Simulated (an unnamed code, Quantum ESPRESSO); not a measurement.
# ZrIr (Pm-3m): faulty phonon inputs

What do faulty inputs do to a phonon run on ZrIr (Pm-3m)?

Method: DFT PBEsol, scalar-relativistic, plane waves, GBRV ultrasoft pseudopotentials, in Quantum ESPRESSO 7.5.

Report form: the programs' logs are mostly left out.

### Step 1. The structure

Symmetry: Pm-3m, No. 221, cubic system. Conventional cell: a = 3.265 Å, b = 3.265 Å, c = 3.265 Å, α = 90.00°, β = 90.00°, γ = 90.00°. Nearest to Zr lie 8 Ir at 2.83 Å. Nearest to Ir lie 8 Zr at 2.83 Å. Farther neighbours are not listed.

### Step 2. Self-consistent run for the response

Perturbation theory inherits every error of the wavefunctions, so the threshold is set near the limit of the arithmetic. Occupations are smeared.

scf.in reads:

```
&control
   calculation = 'scf'
   prefix = 'x'
   outdir = './tmp'
   pseudo_dir = './pseudo'
   tprnfor = .true.
   tstress = .true.
/
&system
   ibrav = 1
   celldm(1) = 6.17077561
   nat = 2
   ntyp = 2
   ecutwfc = 40.0
   ecutrho = 240.0
   occupations = 'smearing'
   smearing = 'mv'
   degauss = 0.02
/
&electrons
   conv_thr = 1.0d-12
   mixing_beta = 0.7
   electron_maxstep = 100
/
ATOMIC_SPECIES
 Zr     91.2240  Zr.upf
 Ir    192.2170  Ir.upf
ATOMIC_POSITIONS crystal
 Zr     0.500000000   0.500000000   0.500000000
 Ir     0.000000000   0.000000000   0.000000000
K_POINTS automatic
 12 12 12 0 0 0
```

On the command line:

```console
> OMP_NUM_THREADS=1 mpirun -n 4 pw.x -nk 4 -in scf.in > scf.out
```

Elapsed: 10 s, on 4 MPI ranks of Arm Neoverse V1, shared host; 42 s of CPU time.

This step gave:

| Quantity | Value |
| --- | --- |
| volume per atom | 17.41 Å³ |
| pressure | -0.2760 GPa |
| gap on the k-mesh | 0 eV |

The cell stands at -0.28 GPa, close enough for stiff modes, while soft ones can move.

### Step 3. Zone-centre response

At q = 0 one unit cell holds all displacements; symmetry groups them into irreducible representations that are solved one by one. With smeared occupations no response to a homogeneous field can be asked.

ph.in reads:

```
phonons
&inputph
   prefix = 'x'
   outdir = './tmp'
   fildyn = 'g.dyn'
   tr2_ph = 1.0d-18
   alpha_mix(1) = 0.4
   nmix_ph = 8
/
0.000000000 0.000000000 0.000000000
```

On the command line:

```console
> OMP_NUM_THREADS=1 mpirun -n 4 ph.x -nk 4 -in ph.in > ph.out
```

The job ended after 97 s (4 MPI ranks).

Numbers from this step:

- largest acoustic frequency at the zone centre before the sum rule: -7.7 cm⁻¹
- highest optical zone-centre mode (no LO-TO term): 157.7 cm⁻¹
- lowest optical zone-centre mode: 157.7 cm⁻¹

The acoustic modes at Γ come out as far as 7.7 cm⁻¹ from zero, where they should vanish, a small numerical error.

### Step 4. Linear response at Γ: a field response of a metal

It starts from a fresh copy of the ground state of step 2.

Edit ph.in of step 3 so:

```diff
@@ -4,4 +4,5 @@
    outdir = './tmp'
-   fildyn = 'g.dyn'
+   fildyn = 'b.dyn'
    tr2_ph = 1.0d-18
+   epsil = .true.
    alpha_mix(1) = 0.4
```

The job ended after 1.1 s (4 MPI ranks).

The program refused the input: “Error in routine phq_readin (1): no elec. field with metals”.

The fault: a field response of a metal.

A metal screens a static field, so ε∞ and Born charges aren't defined; the key has to go.

### Step 5. Results

- A field response of a metal (ph.x): refused: Error in routine phq_readin (1): no elec. field with metals

What this shows: An error message ends the chain for a field response of a metal.

[Host names and launcher messages were left out of these logs when they were recorded.]

[Logs are printed without paths, hosts, clocks, repeated set-up lines and the standing remarks that a program may print on its own settings, such as how far it seeks lower states.]

[Hosts, paths, dates, database ids (printed as entryN), source tags and the programs' standing remarks are cut or masked in the printed files.]
